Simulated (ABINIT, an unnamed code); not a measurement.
## ZnS (F-43m): elastic constants by linear response

Aim: elastic and dielectric response of ZnS (F-43m).

Calculated with ABINIT 10.8.3; DFT LDA, scalar-relativistic, plane waves, PseudoDojo norm-conserving pseudopotentials.

This is a report of a sequence of runs, with most program output left out.

The database entry behind the starting cell differs from later determinations by our own check (about 0.1 % short), so it need not match the best structure at ambient conditions.

### Step 1. The structure

It takes space group F-43m (No. 216, cubic). Conventional cell: a = 5.404 Å, b = 5.404 Å, c = 5.404 Å, α = 90.00°, β = 90.00°, γ = 90.00°. Zn has 4 S at 2.34 Å nearest. Nearest to S lie 4 Zn at 2.34 Å. Farther neighbours and most contacts between anions are not listed.

### Step 2. A first look

A first run with smearing and empty bands tells whether the crystal has a gap, which decides between fixed occupations and smearing later on.

Contents of probe.abi:

```
# ground state
tolvrs 1.0d-08
prtden 1
prtwf 1

# basis, mesh and filling
ecut 51.0
ecutsm 3.0
ngkpt 6 6 6
nshiftk 1
shiftk 0.0 0.0 0.0
istwfk *1
occopt 7
tsmear 0.005
nband 20
nstep 100
diemac 9.0
prtebands 0
prtgsr 0
useylm 1

# cell and atoms
acell 3*1.0 Angstrom
rprim 
    -2.702 0.0 2.702
    0.0 2.702 2.702
    -2.702 2.702 0.0
ntypat 2
znucl 30 16
natom 2
typat 1 2
xred 
    0.25 0.25 0.25
    0.0 0.0 0.0
pp_dirpath "./pseudo"
pseudos "Zn.upf, S.upf"
```

Started as:

```
$ OMP_NUM_THREADS=1 mpirun -n 8 abinit probe.abi > probe.log
```

This step gave:

```yaml
volume_per_atom: 19.73 Å³
pressure: -4.592 GPa
gap_on_the_k_mesh: 1.857 eV
```

A gap of 1.9 eV opens on this mesh, so the crystal is taken as an insulator.

### Step 3. Relaxing the cell and atoms

The harmonic expansion needs vanishing forces, and a free crystal bears no stress, so cell and atoms are brought to rest. Stress is more sensitive to the basis than forces are: the last 3 Ha under the cutoff are smoothed with ecutsm.

Contents of relax.abi:

```
# relaxation
ionmov 2
optcell 2
dilatmx 1.08
ntime 40
tolmxf 1.0d-05
tolvrs 1.0d-14
prtwf 0
prtden 0
chksymtnons 0

# basis, mesh and filling
ecut 51.0
ecutsm 3.0
ngkpt 10 10 10
nshiftk 1
shiftk 0.0 0.0 0.0
istwfk *1
occopt 1
nband 13
nstep 100
diemac 9.0
prtebands 0
prtgsr 0
useylm 1

# cell and atoms
acell 3*1.0 Angstrom
rprim 
    -2.702 0.0 2.702
    0.0 2.702 2.702
    -2.702 2.702 0.0
ntypat 2
znucl 30 16
natom 2
typat 1 2
xred 
    0.25 0.25 0.25
    0.0 0.0 0.0
pp_dirpath "./pseudo"
pseudos "Zn.upf, S.upf"
```

Started as:

```
$ OMP_NUM_THREADS=1 mpirun -n 8 abinit relax.abi > relax.log
```

Relaxation path:

```csv
step,energy less that of the first step (eV),largest force (eV/Å),volume (Å³)
1,0.0000,0.0000,39.45
2,-0.0143,0.0000,38.90
3,-0.0354,0.0000,36.96
4,-0.0355,0.0000,37.13
5,-0.0355,0.0000,37.12
```

```csv
"conventional cell, symmetrised",before,after,change
a (Å),5.404,5.295,-2.0 %
b (Å),5.404,5.295,-2.0 %
c (Å),5.404,5.295,-2.0 %
volume (Å³/atom),19.73,18.56,-5.9 %
```

Final coordinates:

```xyz
2
Lattice="-2.6476 0.0000 2.6476 0.0000 2.6476 2.6476 -2.6476 2.6476 0.0000" Properties=species:S:1:pos:R:3 pbc="T T T"
Zn   -1.3238    1.3238    1.3238
S     0.0000    0.0000    0.0000
```

Numbers from this step:

| Item | Value |
| --- | --- |
| volume per atom | 18.56 Å³ |
| pressure | -1.54e-4 GPa |

The volume changes by -5.9 % in this run and stands -5.9 % from the first cell.

### Step 4. Ground state

First-order wavefunctions inherit every error of the ground state, hence the very tight tolvrs. The mesh is shifted off Γ, since shifted meshes converge sums over the zone faster. ecutsm smooths the kinetic energy at the cutoff, which the strain response needs since the basis changes with the cell.

Contents of gs.abi:

```
# ground state
tolvrs 1.0d-16
prtden 1
prtwf 1

# basis, mesh and filling
ecut 51.0
ecutsm 3.0
ngkpt 8 8 8
nshiftk 4
shiftk 
    0.5 0.5 0.5
    0.5 0.0 0.0
    0.0 0.5 0.0
    0.0 0.0 0.5
istwfk *1
occopt 1
nband 13
nstep 100
diemac 9.0
prtebands 0
prtgsr 0
useylm 1

# cell and atoms
acell 3*1.0 Angstrom
rprim 
    -2.647584895 0.0 2.647584895
    0.0 2.647584895 2.647584895
    -2.647584895 2.647584895 0.0
ntypat 2
znucl 30 16
natom 2
typat 1 2
xred 
    0.25 0.25 0.25
    0.0 0.0 0.0
pp_dirpath "./pseudo"
pseudos "Zn.upf, S.upf"
```

Started as:

```
$ OMP_NUM_THREADS=1 mpirun -n 8 abinit gs.abi > gs.log
```

Numbers from this step:

```yaml
pressure: -1.11e-4 GPa
```

The cell stands at -1.1e-4 GPa, close enough for phonons.

### Step 5. Empty bands

Empty bands on the ground state's density check that the gap assumed so far is there in this cell.

Contents of gap.abi:

```
# empty bands on the ground state's density
iscf -2
getden_filepath "gso_DEN"
tolwfr 1.0d-12
nbdbuf 2
prtwf 0

# basis, mesh and filling
ecut 51.0
ecutsm 3.0
ngkpt 12 12 12
nshiftk 1
shiftk 0.0 0.0 0.0
istwfk *1
occopt 1
nband 17
nstep 100
diemac 9.0
prtebands 0
prtgsr 0
useylm 1

# cell and atoms
acell 3*1.0 Angstrom
rprim 
    -2.647584895 0.0 2.647584895
    0.0 2.647584895 2.647584895
    -2.647584895 2.647584895 0.0
ntypat 2
znucl 30 16
natom 2
typat 1 2
xred 
    0.25 0.25 0.25
    0.0 0.0 0.0
pp_dirpath "./pseudo"
pseudos "Zn.upf, S.upf"
```

Started as:

```
$ OMP_NUM_THREADS=1 mpirun -n 8 abinit gap.abi > gap.log
```

Numbers from this step:

```yaml
gap_on_the_k_mesh: 2.129 eV
```

In this cell the gap on the mesh is 2.1 eV, direct, so fixed occupations hold.

### Step 6. Linear response at Γ

The derivative of the wavefunctions by k comes first, since the response to a field is built on it; then the field and the displacements that symmetry doesn't supply are solved at q = 0. Strain perturbations add the elastic and piezoelectric tensors.

It reads the wavefunctions written in step 4.

Contents of dfpt_gamma.abi:

```
ndtset 2

# common to the responses
getwfk_filepath "gso_WFK"
kptopt 2
nqpt 1
qpt 0.0 0.0 0.0
asr 0
chneut 0

# d/dk
rfelfd1 2
rfdir1 1 1 1
iscf1 -3
tolwfr1 1.0d-20

# displacements, field, strain
rfphon2 1
rfatpol2 1 2
rfdir2 1 1 1
rfelfd2 3
getddk2 1
rfstrs2 3
tolvrs2 1.0d-10
prtwf2 0

# basis, mesh and filling
ecut 51.0
ecutsm 3.0
ngkpt 8 8 8
nshiftk 4
shiftk 
    0.5 0.5 0.5
    0.5 0.0 0.0
    0.0 0.5 0.0
    0.0 0.0 0.5
istwfk *1
occopt 1
nband 13
nstep 100
diemac 9.0
prtebands 0
prtgsr 0
useylm 1

# cell and atoms
acell 3*1.0 Angstrom
rprim 
    -2.647584895 0.0 2.647584895
    0.0 2.647584895 2.647584895
    -2.647584895 2.647584895 0.0
ntypat 2
znucl 30 16
natom 2
typat 1 2
xred 
    0.25 0.25 0.25
    0.0 0.0 0.0
pp_dirpath "./pseudo"
pseudos "Zn.upf, S.upf"
```

Started as:

```
$ OMP_NUM_THREADS=1 mpirun -n 8 abinit dfpt_gamma.abi > dfpt_gamma.log
```

This step gave:

| Item | Value |
| --- | --- |
| miss of the charge sum rule | 2.32e-5 e |
| largest acoustic frequency at the zone centre before the sum rule | 3.28 cm⁻¹ |
| highest optical zone-centre mode (no LO-TO term) | 291.9 cm⁻¹ |
| lowest optical zone-centre mode | 291.9 cm⁻¹ |
| mean high-frequency dielectric constant | 6.213 |
| largest Born charge in size (third of the trace) | 1.906 e |

Born charge (rows field, columns displacement), before the sum rule (e), principal values of the symmetric part by kind of site:

```csv
atom,atoms with these values,low,middle,high,mean
Zn1,1,1.91,1.91,1.91,1.91
S2,1,-1.91,-1.91,-1.91,-1.91
```

In full for Zn1:

```
1.91 0.00 0.00
0.00 1.91 0.00
0.00 0.00 1.91
```

High-frequency dielectric tensor:

```
6.21 0.00 0.00
0.00 6.21 0.00
0.00 0.00 6.21
```

The acoustic modes at Γ come out as far as 3.3 cm⁻¹ from zero, where they should vanish, a small numerical error; the Born charges miss their sum rule by 2.3e-5 e, which is good.

### Step 7. Modes with the sum rule

anaddb reads the merged derivatives, imposes the acoustic sum rule and charge neutrality, and adds the LO-TO term along chosen directions. Relaxed-ion constants follow from the clamped ones, the internal strain and the force constants.

Contents of anaddb.abi:

```
ddb_filepath "gamma_DDB"
output_file "anaddb.abo"
outdata_prefix "anaddb"
asr 1
chneut 1
enunit 2
eivec 1
nph1l 1
qph1l 0.0 0.0 0.0 1.0
dieflag 3
nph2l 3
qph2l 
    1.0 0.0 0.0 0.0
    0.0 0.0 1.0 0.0
    1.0 1.0 1.0 0.0
elaflag 3
instrflag 1
piezoflag 3
```

Contents of mrgddb.in:

```
gamma_DDB
merged
2
dfpt_gammao_DS2_DDB
gso_DDB
```

Started as:

```
$ mrgddb < mrgddb.in > mrgddb.log
$ OMP_NUM_THREADS=1 anaddb anaddb.abi > anaddb.log
```

Numbers from this step:

| Item | Value |
| --- | --- |
| miss of the charge sum rule | 2.30e-5 e |
| mean static dielectric constant | 8.84 |
| highest mode moved by the LO-TO term | 348.1 cm⁻¹ |

No LO-TO term; unit eigenvectors of the mass-weighted matrix, from anaddb's displacements. Modes at Γ, with each element's share of the kinetic energy:

```csv
mode,frequency (cm⁻¹),symmetry,Zn %,S %
1,0.0,acoustic,67,33
2,0.0,acoustic,67,33
3,0.0,acoustic,67,33
4,291.9,T2,33,67
5,291.9,T2,33,67
6,291.9,T2,33,67
```

Displacements in mode 4 (291.9 cm⁻¹), the largest set to 1:
```
Zn1  0.00  0.00  0.49
S2   0.00  0.00 -1.00
```

Trace of the oscillator strength, degenerate modes summed. Lines of the infrared spectrum (strongest = 100):

```csv
position (cm⁻¹),lines merged,"IR intensity, relative"
292,3,100
```

Static dielectric tensor (ions relaxed, fixed cell):

```
8.84 0.00 0.00
0.00 8.84 0.00
0.00 0.00 8.84
```

C, clamped ions (GPa):

```
116.8  71.5  71.5   0.0   0.0   0.0
 71.5 116.8  71.5   0.0   0.0   0.0
 71.5  71.5 116.8   0.0   0.0   0.0
  0.0   0.0   0.0  81.2   0.0   0.0
  0.0   0.0   0.0   0.0  81.2   0.0
  0.0   0.0   0.0   0.0   0.0  81.2
```

C, relaxed ions (GPa):

```
116.8  71.5  71.5   0.0   0.0   0.0
 71.5 116.8  71.5   0.0   0.0   0.0
 71.5  71.5 116.8   0.0   0.0   0.0
  0.0   0.0   0.0  52.0   0.0   0.0
  0.0   0.0   0.0   0.0  52.0   0.0
  0.0   0.0   0.0   0.0   0.0  52.0
```

Piezoelectric e, clamped ions (C/m²). Tensor:

```csv
field along,xx,yy,zz,yz,xz,xy
x,0,0,0,-0.6771,0,0
y,0,0,0,0,-0.6771,0
z,0,0,0,0,0,-0.6771
```

Piezoelectric e, relaxed ions (C/m²). Tensor:

```csv
field along,xx,yy,zz,yz,xz,xy
x,0,0,0,0.1472,0,0
y,0,0,0,0,0.1472,0
z,0,0,0,0,0,0.1472
```

The rule moves no optical mode by more than 0.1 cm⁻¹.

### Step 8. Finite strains in the unnamed code

Finite strains of the cell give the same constants by another road.

This step: DFT LDA, scalar-relativistic, plane waves, PseudoDojo norm-conserving pseudopotentials (unnamed code).

Contents of input.yaml:

```yaml
crystal:
  lattice:
    - [-2.6475848952, 0.0, 2.6475848952]
    - [0.0, 2.6475848952, 2.6475848952]
    - [-2.6475848952, 2.6475848952, 0.0]
  atoms:
    - { symbol: Zn, position: [0.25, 0.25, 0.25] }
    - { symbol: S, position: [0.0, 0.0, 0.0] }
kpoints:
  mp_grid: { grid: [12, 12, 12] }
hamiltonian:
  xc: lda
  pseudopotentials: { kind: nc, accuracy: standard }
scf:
  occupations: { method: fixed }
output:
  forces: true
  stress: true
  eigenvalues: true
basis:
  ecutwfc: 1387.781
elastic:
  mode: relaxed_ion
```

Started as:

```
$ dft run input.yaml --threads 8 --pin off --max-ram 16384MiB --backend cpu --events-out ev --progress --plain --runs-dir out
```

Elapsed: 1.9 min, on 8 threads; peak memory 1.2 GiB.

Numbers from this step:

```yaml
pressure: -1.45e-4 GPa
```

The Voigt bulk modulus by finite strains is 86.58 GPa.

### Step 9. Side by side

The two runs side by side. Further quantities:

```csv
quantity,ABINIT,unnamed code
C11 (GPa),116.8,116.8
C12 (GPa),71.45,71.45
C13 (GPa),71.45,71.45
C22 (GPa),116.8,116.8
C23 (GPa),71.45,71.45
C33 (GPa),116.8,116.8
C44 (GPa),52.02,52.03
C55 (GPa),52.02,52.03
C66 (GPa),52.02,52.03
```

### Step 10. Results

* space group after relaxation: F-43m
* volume per atom: 18.6 Å³
* highest optical zone-centre mode (no LO-TO term): 291.9 cm⁻¹
* highest mode moved by the LO-TO term: 348.1 cm⁻¹
* mean high-frequency dielectric constant: 6.21
* largest Born charge in size (third of the trace): 1.91 e
* mean static dielectric constant: 8.84
* C11, C33, C44, C12 (relaxed ions): 116.8, 116.8, 52.02, 71.45 GPa
* imaginary optical modes at the zone centre (no q mesh in this session): none

**Reading.** ZnS (F-43m) has a bulk modulus of 86.58 GPa (Voigt mean, relaxed ions). Its largest piezoelectric constant is 0.15 C/m² in size. At the LDA level the optical modes of ZnS (F-43m) at the zone centre (no LO-TO term) lie at 292 cm⁻¹. Along the directions run, the highest mode that the macroscopic field moves lies at 348 cm⁻¹. Lattice motion raises the mean dielectric constant from 6.213 to 8.84. Letting the ions relax under strain lowers the stiffness by up to 29 GPa. Strain response and finite strains agree within 0.0 % of the largest constant. The Born charge of Zn is 1.906 e against a formal charge of +2, close to the ionic value. The Lyddane-Sachs-Teller relation holds: (ωLO/ωTO)² is 1.42 and ε₀/ε∞ is 1.42. These are harmonic frequencies at zero temperature: anharmonic shifts and linewidths and thermal expansion are left out. The relaxed cell is 6 % smaller in volume than the measured one, and all results belong to that cell.

[Host names and launcher messages were left out of these logs when they were recorded.]

[Logs are printed without paths, hosts, clocks, repeated set-up lines and the standing remarks that a program may print on its own settings, such as how far it seeks lower states.]

[Hosts, paths, dates, database ids (printed as entryN), source tags and the programs' standing remarks are cut or masked in the printed files.]
